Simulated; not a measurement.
Wanted: a low index with the onset over 4 eV, as computed with an electronic-structure code, LDA, independent particles, without spin-orbit coupling.

Question: Which candidate fits best?
A. ReS2 (P-1)
B. Bi2Te2Pb2S3 (P-3m1)
C. SiO2 (C2)
D. TiO2 (P4_2/mnm)
E. RbScS2 (R-3m)

Answer: C. SiO2: onset 7.15 eV, n(1550 nm) = 1.62, ε∞ 2.62/2.63/2.64; RbScS2: onset 2.33 eV, n(1550 nm) = 2.72, ε∞ 7.12/6.16; ReS2: onset 1.51 eV, n(1550 nm) = 4.11, ε∞ 15.77/15.50/8.50; Bi2Te2Pb2S3: onset 0.82 eV, n(1550 nm) = 5.20, ε∞ 23.09/21.61; TiO2: onset 2.29 eV, n(1550 nm) = 2.84, ε∞ 7.79/9.24. Onset means α over 10⁴ cm⁻¹ along the first axis, or the direct gap if that lies higher, at a semilocal gap, which is as a rule too small; an indirect gap lets a real crystal absorb weakly lower down.

Wall times in the study that this comes from, which may hold more runs than are used here (cutoff 420 eV), on shared hosts:

| run | level | formula | atoms | k-mesh | dense mesh | hardware | wall time |
| --- | --- | --- | --- | --- | --- | --- | --- |
| SCF and bands | PBE | RbScS2 | 4 | 7×7×7 | – | 4 threads of Arm Neoverse V1 | 5.9 s |
| SCF and optical response | LDA | RbScS2 | 4 | 7×7×7 | 8×8×8 | 4 threads of Arm Neoverse V1 | 70 s |
| SCF and bands | PBEsol | ReS2 | 24 | 4×4×2 | – | 8 threads of Arm Neoverse V1 | 32 s |
| SCF and optical response | LDA | ReS2 | 24 | 4×4×2 | 4×4×2 | 8 threads of Arm Neoverse V1 | 9.9 min |
| SCF and bands | PBE | Bi2Te2Pb2S3 | 9 | 6×6×2 | – | 4 threads of Intel Xeon 6975P-C (Granite Rapids) | 6.1 s |
| SCF and optical response | LDA | Bi2Te2Pb2S3 | 9 | 6×6×2 | 6×6×2 | 4 threads of Intel Xeon 6975P-C (Granite Rapids) | 92 s |
| SCF and bands | PBE | TiO2 | 6 | 5×5×8 | – | 4 threads of Arm Neoverse N1 | 3.4 s |
| SCF and optical response | LDA | TiO2 | 6 | 5×5×8 | 6×6×8 | 4 threads of Arm Neoverse N1 | 34 s |
| SCF and bands | PBE | SiO2 | 9 | 5×5×4 | – | 4 threads of Intel Xeon Platinum 8488C (Sapphire Rapids) | 10 s |
| SCF and optical response | LDA | SiO2 | 9 | 5×5×4 | 6×6×4 | 4 threads of Intel Xeon Platinum 8488C (Sapphire Rapids) | 35 s |
